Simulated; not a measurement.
Entries from a set of simulations; values are calculated unless marked as measured.

```json
{"subject": "Bands by layer and vacuum level of monolayer T-HfS2, strain +2 %", "lattice_ang": [[3.7125, 0.0, 0.0], [-1.8562, 3.2151, 0.0], [0.0, 0.0, 17.8588]], "atoms": [["S", 0.3333, 0.6667, 0.5776], ["Hf", 0.0, 0.0, 0.5], ["S", 0.6667, 0.3333, 0.4224]], "method": "DFT, PBEsol, plane-wave PAW, scalar-relativistic; PAW set soft_1", "program": "unnamed code", "settings_of_one_run": "cutoff 420 eV, 12×12×1 k-mesh, Fermi-Dirac occupations, smearing width 0.02 eV, photon energies (21.2, 100, 400, 1486.7, 9251.7) eV, gaussian fwhm 0.15 eV, lorentzian fwhm at zero 0.05 eV, sample temperature 20 K, light linear, analyser angle 54.7 deg from the beam (unpolarised) or the polarisation (linear), emission gaussian fwhm 0.8 eV, emission angle 75 deg from the normal, DOS method Gaussian, spectral half width 0.2 eV, supercell matrix ([1, 0, 0], [0, 1, 0], [0, 0, 1]), paw, PAW set soft 1", "cost": "2 runs, 39 s in all on 4 threads of Intel Xeon at 2.50GHz (Skylake/Cascade Lake), shared host (the runs of this entry)", "notes": "Spin–orbit coupling is left out, which matters for the heavy atoms here. The affinity uses the Kohn–Sham gap, which is too small, so the true affinity is lower and the true ionisation potential usually higher.", "results": {"ionisation_potential": "6.52 eV", "electron_affinity_kohn_sham": "5.03 eV"}}
```

[Logs are printed without paths, hosts, clocks, repeated set-up lines and the standing remarks that a program may print on its own settings, such as how far it seeks lower states.]

[Hosts, paths, dates, database ids (printed as entryN), source tags and the programs' standing remarks are cut or masked in the printed files.]

[Maps of the electrostatic potential energy from the program leave out the sawtooth potential of an applied field or a dipole correction, so their vacuum need not be flat; work functions include it.]
